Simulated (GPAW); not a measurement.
## STM contrast on a 9-layer slab of Sr(110)

Wanted: filled- and empty-state images of a 9-layer slab of Sr(110), with its work function.

Main program and level: GPAW 26.7.0; GPAW, PAW setups; slab in vacuum, relaxation, in the first sound run; inputs show where later runs differ.

## Step 1: The starting structure

The cell holds 9 atoms: 9 Sr. Its edges and angles: a = 6.080 Å, b = 4.299 Å, c = 31.197 Å, α = 90.0°, β = 90.0°, γ = 90.0°. Vacuum lies along c.

## Step 2: Relaxing the atoms

The atoms are relaxed first, since the surface dipole, and with it the work function, follows the positions of the outer layers. The lowest 4 atoms are held at bulk positions and keep their forces.

File run.py:

```python
import json
import numpy as np
from ase import Atoms
from ase.constraints import FixAtoms
from ase.optimize import BFGS
from gpaw import GPAW, PW

slab = Atoms(
    ['Sr', 'Sr', 'Sr', 'Sr', 'Sr', 'Sr', 'Sr', 'Sr', 'Sr'],
    positions=[
        [0.00000, 0.00000, 7.00000],
        [3.04000, 2.14960, 9.14960],
        [0.00000, 0.00000, 11.29921],
        [3.04000, 2.14960, 13.44881],
        [0.00000, 0.00000, 15.59842],
        [3.04000, 2.14960, 17.74802],
        [0.00000, 0.00000, 19.89763],
        [3.04000, 2.14960, 22.04723],
        [0.00000, 0.00000, 24.19684]],
    cell=[[6.08, 0.0, 0.0], [0.0, 4.29921, 0.0], [0.0, 0.0, 31.19684]],
    pbc=[True, True, False])

slab.calc = GPAW(mode=PW(400), xc='PBE', kpts={'size': (5, 7, 1), 'gamma': True},
                 occupations={'name': 'fermi-dirac', 'width': 0.1}, nbands='160%',
                 convergence={'density': 1e-05}, maxiter=200,
                 poissonsolver={'dipolelayer': 'xy'},
                 symmetry={'tolerance': 1e-3, 'extra_ids': [1, 1, 1, 1, 0, 0, 0, 0, 0]}, txt='slab.txt')
result = {}
slab.set_constraint(FixAtoms([0, 1, 2, 3]))
path = []
opt = BFGS(slab, maxstep=0.2)
opt.attach(lambda: path.append((slab.get_potential_energy(), slab.positions.tolist(), slab.get_forces().tolist())))
result['relaxed'] = bool(opt.run(fmax=0.03, steps=40))
result['path'] = path
energy = slab.get_potential_energy()
fermi = slab.calc.get_fermi_level()
v = slab.calc.get_electrostatic_potential().mean((0, 1)) - fermi
n = slab.calc.get_pseudo_density().mean((0, 1))
L = slab.cell[2, 2]
z = np.arange(len(v)) * L / len(v)
low, high = slab.positions[:, 2].min(), slab.positions[:, 2].max()
below, above = np.interp([low - 4.8, high + 4.8], z, v)
slopes = [np.interp(x, z, np.gradient(v, z)) for x in (low - 4.8, high + 4.8)]
eps = np.array([[slab.calc.get_eigenvalues(k, s) for k in range(len(slab.calc.get_ibz_k_points()))]
                for s in range(slab.calc.get_number_of_spins())]) - fermi
top, bottom = eps[eps < 0].max(), eps[eps > 0].min()
dipole = slab.get_dipole_moment()[2]
print(f'energy {energy:.4f} eV, Fermi level {fermi:.4f} eV, dipole {dipole:.5f} e A')
print(f'potential 4.8 A off the faces, from the Fermi level: lower {below:.4f} eV, upper {above:.4f} eV')
print(f'slope of the potential there: lower {slopes[0]:.5f}, upper {slopes[1]:.5f} eV/A')
print(f'nearest levels on the mesh: {top:.4f} and {bottom:.4f} eV')
print('magnetic moment', round(slab.get_magnetic_moment(), 3))
result.update(energy=energy, fermi=fermi, dipole=dipole, below=below, above=above, slopes=slopes, edges=[top, bottom],
              z=z.tolist(), v=v.tolist(), n=n.tolist(), positions=slab.positions.tolist(),
              forces=slab.get_forces(apply_constraint=False).tolist(), moments=slab.get_magnetic_moments().tolist())
json.dump(result, open('result.json', 'w'))
```

The run is started by

```bash
> OMP_NUM_THREADS=1 OPENBLAS_NUM_THREADS=1 python run.py
```

The program printed:

```text
Step          Energy          fmax
BFGS:    0      -13.888133        0.062771
BFGS:    1      -13.888245        0.061472
BFGS:    2      -13.890671        0.031099
BFGS:    3      -13.890866        0.022262
energy -13.6912 eV, Fermi level 1.2128 eV, dipole -0.00024 e A
potential 4.8 A off the faces, from the Fermi level: lower 2.5949 eV, upper 2.5965 eV
slope of the potential there: lower -0.00679, upper 0.00679 eV/A
nearest levels on the mesh: -0.0027 and 0.0056 eV
magnetic moment 0.0
```

Run time: 18 min. Hardware: 1 thread of Intel Xeon Platinum 8375C at 2.90GHz (Ice Lake), shared host; peak memory 0.57 GiB.

Relaxation path:

```csv
step,energy less that of the first step (eV),largest force (eV/Å)
1,0.0000,0.0628
2,-0.0001,0.0615
3,-0.0026,0.0311
4,-0.0028,0.0223
```

The atoms that moved most (Å):

```csv
atom,dx,dy,dz,length
Sr9,0.000,0.000,-0.044,0.044
Sr7,0.000,0.000,0.041,0.041
Sr8,0.000,0.000,-0.011,0.011
```

Final coordinates:

```xyz
9
Lattice="6.0800 0.0000 0.0000 0.0000 4.2992 0.0000 0.0000 0.0000 31.1968" Properties=species:S:1:pos:R:3
Sr    0.0000    0.0000    7.0000
Sr    3.0400    2.1496    9.1496
Sr    0.0000    0.0000   11.2992
Sr    3.0400    2.1496   13.4488
Sr    0.0000    0.0000   15.5986
Sr    3.0400    2.1496   17.7441
Sr    0.0000    0.0000   19.9389
Sr    3.0400    2.1496   22.0358
Sr    0.0000    0.0000   24.1530
```

Numbers from this step:

```
dipole along the normal                    : -2.39e-4 e·Å
levels nearest the Fermi level on the mesh : -0.002739, 0.005588 eV from the Fermi level
upper work function                        : 2.597 eV
lower work function                        : 2.595 eV
```

The electrostatic potential energy of an electron (without an applied field's), less the Fermi level, planar mean oscillates, so the rows of the table below give means over windows of 2.17 Å about each position, cut where the curve ends. Its maxima inside the range that stand out by 2 % of the span (Å: eV): 8.1: -0.956, 10.2: -0.824, 12.3: -0.847, 14.5: -0.836, 16.7: -0.865, 18.8: -0.679, 21.0: -1.00, 23.1: -1.05. Its minima: 7.0: -7.07, 9.1: -6.72, 11.3: -6.83, 13.4: -6.84, 15.6: -6.85, 17.8: -6.83, 19.9: -6.85, 22.0: -6.75, 24.2: -7.10.

Table of electrostatic potential energy of an electron (without an applied field's), less the Fermi level, planar mean by z; means over each step:

```csv
z (Å),"electrostatic potential energy of an electron (without an applied field's), less the Fermi level, planar mean (eV)"
1.08,2.60
3.25,2.56
5.42,1.04
7.59,-3.58
9.77,-3.39
11.93,-3.43
14.11,-3.43
16.27,-3.45
18.45,-3.30
20.62,-3.57
22.79,-3.61
24.95,-1.88
27.12,2.44
29.30,2.60
```

The pseudo valence density, planar mean oscillates, so the rows of the table below give means over windows of 2.17 Å about each position, cut where the curve ends. Its maxima inside the range that stand out by 2 % of the span (Å: e/Å³): 6.9: 0.299, 9.1: 0.309, 11.3: 0.309, 13.4: 0.310, 15.6: 0.310, 17.8: 0.309, 19.9: 0.310, 22.1: 0.309, 24.0: 0.294. Its minima: 8.0: 0.0761, 10.2: 0.0753, 12.3: 0.0751, 14.5: 0.0749, 16.7: 0.0752, 18.8: 0.0708, 21.0: 0.0803, 23.2: 0.0808.

Pseudo valence density, planar mean against z; means over each step:

```csv
z (Å),"pseudo valence density, planar mean (e/Å³)"
1.08,1.6e-5
3.25,7.1e-4
5.42,0.0330
7.59,0.175
9.77,0.179
11.93,0.178
14.11,0.178
16.27,0.179
18.45,0.174
20.62,0.183
22.79,0.182
24.95,0.122
27.12,0.00239
29.30,6.4e-5
```

The relaxation lowered the energy of the cell by 0.00278 eV (energies extrapolated to zero smearing; the optimiser's log prints free energies). The largest force left on a free atom is 0.022 eV/Å.

## Step 3: The slab's potential

With the geometry fixed, the planar mean of the potential gives the vacuum level on each side.

This step: GPAW, PAW setups; slab in vacuum (GPAW 26.7.0).

run.py: that of step 2 with these lines changed.

```diff
@@ -3,4 +3,3 @@
 from ase import Atoms
-from ase.constraints import FixAtoms
-from ase.optimize import BFGS
+from ase.dft.stm import STM
 from gpaw import GPAW, PW
@@ -14,7 +13,7 @@
         [3.04000, 2.14960, 13.44881],
-        [0.00000, 0.00000, 15.59842],
-        [3.04000, 2.14960, 17.74802],
-        [0.00000, 0.00000, 19.89763],
-        [3.04000, 2.14960, 22.04723],
-        [0.00000, 0.00000, 24.19684]],
+        [0.00000, 0.00000, 15.59855],
+        [3.04000, 2.14960, 17.74406],
+        [-0.00000, 0.00000, 19.93890],
+        [3.04000, 2.14960, 22.03576],
+        [0.00000, -0.00000, 24.15301]],
     cell=[[6.08, 0.0, 0.0], [0.0, 4.29921, 0.0], [0.0, 0.0, 31.19684]],
@@ -26,10 +25,4 @@
                  poissonsolver={'dipolelayer': 'xy'},
-                 symmetry={'tolerance': 1e-3, 'extra_ids': [1, 1, 1, 1, 0, 0, 0, 0, 0]}, txt='slab.txt')
+                 symmetry={'tolerance': 1e-3}, txt='slab.txt')
 result = {}
-slab.set_constraint(FixAtoms([0, 1, 2, 3]))
-path = []
-opt = BFGS(slab, maxstep=0.2)
-opt.attach(lambda: path.append((slab.get_potential_energy(), slab.positions.tolist(), slab.get_forces().tolist())))
-result['relaxed'] = bool(opt.run(fmax=0.03, steps=40))
-result['path'] = path
 energy = slab.get_potential_energy()
@@ -55,2 +48,16 @@
               forces=slab.get_forces(apply_constraint=False).tolist(), moments=slab.get_magnetic_moments().tolist())
+
+# Images need the states of the whole zone, up to time reversal
+slab.calc = slab.calc.fixed_density(symmetry={'point_group': False}, txt='states.txt', nbands='250%',
+                                    convergence={'bands': 'CBM+1.3'})
+stm = STM(slab)
+result['stm'] = []
+for bias in [-1.0, 1.0]:
+    height = high + 3.0
+    current = stm.get_averaged_current(bias, height)
+    x, y, h = stm.scan(bias, current)
+    i, f = divmod(height / L * stm.ldos.shape[2], 1)
+    I = abs((1 - f) * stm.ldos[:, :, int(i)] + f * stm.ldos[:, :, int(i) + 1])
+    print(f'bias {bias} V: mean current at 3.0 A {current:.4e}, corrugation {np.ptp(h):.4f} A')
+    result['stm'].append(dict(bias=bias, current=current, h=(h - high).tolist(), I=I.tolist()))
 json.dump(result, open('result.json', 'w'))
```

The program printed:

```text
energy -13.6912 eV, Fermi level 1.2128 eV, dipole -0.00029 e A
potential 4.8 A off the faces, from the Fermi level: lower 2.5947 eV, upper 2.5968 eV
slope of the potential there: lower -0.00679, upper 0.00679 eV/A
nearest levels on the mesh: -0.0027 and 0.0056 eV
magnetic moment 0.0
bias -1.0 V: mean current at 3.0 A 4.4567e-04, corrugation 0.8054 A
bias 1.0 V: mean current at 3.0 A 1.8079e-03, corrugation 0.9006 A
```

Wall time 11 min (1 thread); peak memory 1.2 GiB.

This step gave:

```
dipole along the normal                    : -2.93e-4 e·Å
levels nearest the Fermi level on the mesh : -0.002737, 0.005609 eV from the Fermi level
corrugation -1                             : 0.8054 Å
corrugation 1                              : 0.9006 Å
```

The electrostatic potential energy of an electron (without an applied field's), less the Fermi level, planar mean oscillates, so the rows of the table below give means over windows of 2.17 Å about each position, cut where the curve ends. Its maxima inside the range that stand out by 2 % of the span (Å: eV): 8.1: -0.956, 10.2: -0.824, 12.3: -0.847, 14.5: -0.836, 16.7: -0.865, 18.8: -0.679, 21.0: -1.00, 23.1: -1.05. Its minima: 7.0: -7.07, 9.1: -6.72, 11.3: -6.83, 13.4: -6.84, 15.6: -6.85, 17.8: -6.83, 19.9: -6.85, 22.0: -6.75, 24.2: -7.10.

Electrostatic potential energy of an electron (without an applied field's), less the Fermi level, planar mean against z; means over each step:

z (Å), electrostatic potential energy of an electron (without an applied field's), less the Fermi level, planar mean (eV) and a bar from the least value:
```
     1.08       2.60 ##############################
     3.25       2.56 ##############################
     5.42       1.04 ######################
     7.59      -3.58 
     9.77      -3.39 #
    11.93      -3.43 #
    14.11      -3.43 #
    16.27      -3.45 #
    18.45      -3.30 ##
    20.62      -3.57 
    22.79      -3.61 
    24.95      -1.88 ########
    27.12       2.44 #############################
    29.30       2.60 ##############################
```

The pseudo valence density, planar mean oscillates, so the rows of the table below give means over windows of 2.17 Å about each position, cut where the curve ends. Its maxima inside the range that stand out by 2 % of the span (Å: e/Å³): 6.9: 0.299, 9.1: 0.309, 11.3: 0.309, 13.4: 0.310, 15.6: 0.310, 17.8: 0.309, 19.9: 0.310, 22.1: 0.309, 24.0: 0.294. Its minima: 8.0: 0.0761, 10.2: 0.0753, 12.3: 0.0751, 14.5: 0.0749, 16.7: 0.0752, 18.8: 0.0708, 21.0: 0.0803, 23.2: 0.0808.

Table of pseudo valence density, planar mean by z; means over each step:

```csv
z (Å),"pseudo valence density, planar mean (e/Å³)"
1.08,1.6e-5
3.25,7.1e-4
5.42,0.0330
7.59,0.175
9.77,0.179
11.93,0.178
14.11,0.178
16.27,0.179
18.45,0.174
20.62,0.183
22.79,0.182
24.95,0.122
27.12,0.00239
29.30,6.4e-5
```

Tip height over the top atom over a1 and a2. Sample bias -1 V, constant current at the mean current 3.0 Å over the top atom.

Values in Å, 12 rows by 16 columns, each cell a mean:
```
3.28 3.25 3.19 3.10 2.98 2.86 2.74 2.66 2.65 2.69 2.79 2.91 3.04 3.14 3.22 3.27
3.27 3.24 3.18 3.08 2.97 2.84 2.72 2.64 2.62 2.67 2.77 2.90 3.02 3.13 3.21 3.26
3.26 3.23 3.16 3.07 2.94 2.82 2.69 2.61 2.59 2.64 2.74 2.88 3.00 3.11 3.20 3.25
3.24 3.21 3.14 3.05 2.92 2.78 2.65 2.56 2.54 2.60 2.71 2.85 2.98 3.10 3.18 3.23
3.23 3.20 3.13 3.03 2.90 2.76 2.62 2.53 2.50 2.56 2.68 2.83 2.96 3.08 3.17 3.22
3.22 3.19 3.12 3.02 2.89 2.74 2.61 2.51 2.48 2.55 2.67 2.81 2.96 3.08 3.16 3.21
3.23 3.20 3.13 3.03 2.90 2.75 2.61 2.52 2.49 2.56 2.67 2.82 2.96 3.08 3.16 3.22
3.24 3.21 3.14 3.04 2.91 2.77 2.64 2.55 2.52 2.58 2.70 2.84 2.97 3.09 3.17 3.23
3.25 3.22 3.15 3.06 2.93 2.80 2.67 2.59 2.57 2.62 2.73 2.86 2.99 3.11 3.19 3.24
3.26 3.24 3.17 3.08 2.96 2.83 2.71 2.63 2.61 2.66 2.76 2.89 3.02 3.12 3.21 3.25
3.28 3.25 3.18 3.09 2.98 2.85 2.73 2.66 2.64 2.69 2.79 2.91 3.03 3.14 3.22 3.27
3.28 3.25 3.19 3.10 2.98 2.86 2.75 2.67 2.65 2.70 2.80 2.92 3.04 3.14 3.22 3.27
```
Columns: a1 from 0 to 0.967; rows upwards: a2 from 0 to 0.95.

Local density of states summed over the bias window over a1 and a2. Sample bias -1 V, constant height 3.0 Å over the top atom.

Values in units of 1e-4 arbitrary, 12 rows by 16 columns, each cell a mean:
```
7.0 6.7 6.0 5.2 4.4 3.6 3.1 2.8 2.7 2.9 3.3 3.9 4.7 5.6 6.4 6.9
6.9 6.6 5.9 5.1 4.3 3.5 3.0 2.7 2.6 2.8 3.2 3.9 4.6 5.5 6.3 6.8
6.8 6.5 5.8 5.0 4.1 3.4 2.9 2.6 2.5 2.7 3.1 3.7 4.5 5.4 6.2 6.7
6.6 6.3 5.6 4.8 4.0 3.3 2.8 2.5 2.4 2.6 3.0 3.6 4.4 5.2 6.0 6.5
6.5 6.2 5.5 4.7 3.9 3.2 2.7 2.4 2.3 2.5 2.9 3.5 4.2 5.1 5.9 6.4
6.5 6.1 5.5 4.6 3.8 3.1 2.6 2.3 2.3 2.4 2.8 3.4 4.2 5.0 5.8 6.3
6.5 6.1 5.5 4.7 3.8 3.2 2.6 2.4 2.3 2.5 2.9 3.5 4.2 5.1 5.8 6.4
6.6 6.2 5.6 4.8 3.9 3.2 2.7 2.4 2.4 2.5 2.9 3.5 4.3 5.2 5.9 6.5
6.7 6.4 5.7 4.9 4.1 3.4 2.8 2.5 2.5 2.6 3.0 3.7 4.4 5.3 6.1 6.6
6.9 6.6 5.9 5.1 4.2 3.5 3.0 2.7 2.6 2.8 3.2 3.8 4.6 5.5 6.2 6.8
7.0 6.7 6.0 5.2 4.3 3.6 3.1 2.7 2.7 2.9 3.3 3.9 4.7 5.6 6.4 6.9
7.0 6.7 6.1 5.2 4.4 3.6 3.1 2.8 2.7 2.9 3.3 4.0 4.8 5.6 6.4 6.9
```
Columns: a1 from 0 to 0.967; rows upwards: a2 from 0 to 0.95.

Tip height over the top atom over a1 and a2. Sample bias 1 V, constant current at the mean current 3.0 Å over the top atom.

Ten even steps from '0' (2.48 Å) to '9' (3.39 Å):
```
666555443221000000012234455566
666655443221100000112234455666
777666544321100000112344566677
777776654332110001123345667777
888877655432211111223455677888
998887765433211111233456778889
999888765543221112234556788899
999988776543221112234567788999
999998776543321112334567789999
999998776543322122334567789999
999998776543321112334567789999
999988776543221112234567788999
999888765543221112234556788899
998887765433211111233456778889
888877655432211111223455677888
777776654332110001123345667777
777666544321100000112344566677
666655443221100000112234455666
666555443221000000012234455566
665554433211000000011233445556
```
Columns: a1 from 0 to 0.967; rows upwards: a2 from 0 to 0.95.

Local density of states summed over the bias window over a1 and a2. Sample bias 1 V, constant height 3.0 Å over the top atom.

Ten even steps from '_' (1.02 × 1e-3 arbitrary) to '@' (3.23 × 1e-3 arbitrary):
```
====--------::::....______________________....::::--------==
========----::::......__________________......::::----======
++++++====----::::....__________________....::::----====++++
****++++++==----::::....______________....::::----==++++++**
####****++++==----::....______________....::----==++++****##
%%######**++++==--::::....__________....::::--==++++**######
%%%%%%####**++==----::....__________....::----==++**####%%%%
@@@@@@%%##**++++==--::......______......::--==++++**##%%@@@@
@@@@@@%%%%##**++==--::::....______....::::--==++**##%%%%@@@@
@@@@@@%%%%##**++==--::::....______....::::--==++**##%%%%@@@@
@@@@@@%%%%##**++==--::::....______....::::--==++**##%%%%@@@@
@@@@@@%%##**++++==--::......______......::--==++++**##%%@@@@
%%%%%%####**++==----::....__________....::----==++**####%%%%
%%######**++++==--::::....__________....::::--==++++**######
####****++++==----::....______________....::----==++++****##
****++++++==----::::....______________....::::----==++++++**
++++++====----::::....__________________....::::----====++++
========----::::......__________________......::::----======
====--------::::....______________________....::::--------==
----------::::::....______________________....::::::--------
```
Columns: a1 from 0 to 0.967; rows upwards: a2 from 0 to 0.95.

Force by atom:

```csv
atom,x (eV/Å),y (eV/Å),z (eV/Å),size
Sr1,0.0000,0.0000,0.0626,0.0626
Sr2,0.0000,0.0000,0.0157,0.0157
Sr3,0.0000,0.0000,-0.0613,0.0613
Sr4,0.0000,0.0000,0.0070,0.0070
Sr5,0.0000,0.0000,0.0093,0.0093
Sr6,0.0000,0.0000,0.0128,0.0128
Sr7,0.0000,0.0000,-0.0220,0.0220
Sr8,0.0000,0.0000,-0.0067,0.0067
Sr9,0.0000,0.0000,-0.0175,0.0175
```

The potential is flat to 0.007 eV/Å where it is read, so the vacuum is wide enough.

## Step 4: A changed run

One more run, with changed settings.

run.py: that of step 3 with these lines changed.

```diff
@@ -3,3 +3,2 @@
 from ase import Atoms
-from ase.dft.stm import STM
 from gpaw import GPAW, PW
@@ -23,3 +22,3 @@
                  occupations={'name': 'fermi-dirac', 'width': 0.1}, nbands='160%',
-                 convergence={'density': 1e-05}, maxiter=200,
+                 convergence={'density': 1e-05}, maxiter=6,
                  poissonsolver={'dipolelayer': 'xy'},
@@ -48,16 +47,2 @@
               forces=slab.get_forces(apply_constraint=False).tolist(), moments=slab.get_magnetic_moments().tolist())
-
-# Images need the states of the whole zone, up to time reversal
-slab.calc = slab.calc.fixed_density(symmetry={'point_group': False}, txt='states.txt', nbands='250%',
-                                    convergence={'bands': 'CBM+1.3'})
-stm = STM(slab)
-result['stm'] = []
-for bias in [-1.0, 1.0]:
-    height = high + 3.0
-    current = stm.get_averaged_current(bias, height)
-    x, y, h = stm.scan(bias, current)
-    i, f = divmod(height / L * stm.ldos.shape[2], 1)
-    I = abs((1 - f) * stm.ldos[:, :, int(i)] + f * stm.ldos[:, :, int(i) + 1])
-    print(f'bias {bias} V: mean current at 3.0 A {current:.4e}, corrugation {np.ptp(h):.4f} A')
-    result['stm'].append(dict(bias=bias, current=current, h=(h - high).tolist(), I=I.tolist()))
 json.dump(result, open('result.json', 'w'))
```

The program printed:

```text
gpaw.KohnShamConvergenceError
```

Wall time 87 s (1 thread); peak memory 0.55 GiB.

The run stopped without converging, so none of its numbers is a property of the system.

The fault put into the input: too few SCF iterations (maxiter = 6).

## Step 5: Outcome

```yaml
work_function_both_faces: 2.60 eV
dipole_along_the_normal: -2.9e-4 e Å
corrugation_at_minus_1_v: 0.805 Å
corrugation_at_1_v: 0.901 Å
```

In words: The tip height varies by 0.81 to 0.90 Å over the cell, much the same at every bias tried. Negative sample bias images filled states, positive bias empty ones. The measured value for polycrystalline Sr, which weights the faces of low work function, is 2.59 eV (as compiled in "Anisotropic work function of elemental crystals", 2019, arxiv:1902.07811); the relaxed upper face lies 0.0068 eV over it with PBE. Measured work functions scatter by a tenth of an eV or more between methods. The images are of Tersoff-Hamann type: an s-wave tip, no tip-sample forces, heights closer than in a microscope. The small printed dipole stands for a step of 2.0 meV from the lower to the upper face, and the probes find 2.1 meV; values this small are near the numerical noise of both. The in-plane lattice was kept as typed, which isn't the functional's own and leaves some strain; spin-orbit coupling and temperature are left out.

[Logs are printed without paths, hosts, clocks, repeated set-up lines and the standing remarks that a program may print on its own settings, such as how far it seeks lower states.]

[Hosts, paths, dates, database ids (printed as entryN), source tags and the programs' standing remarks are cut or masked in the printed files.]
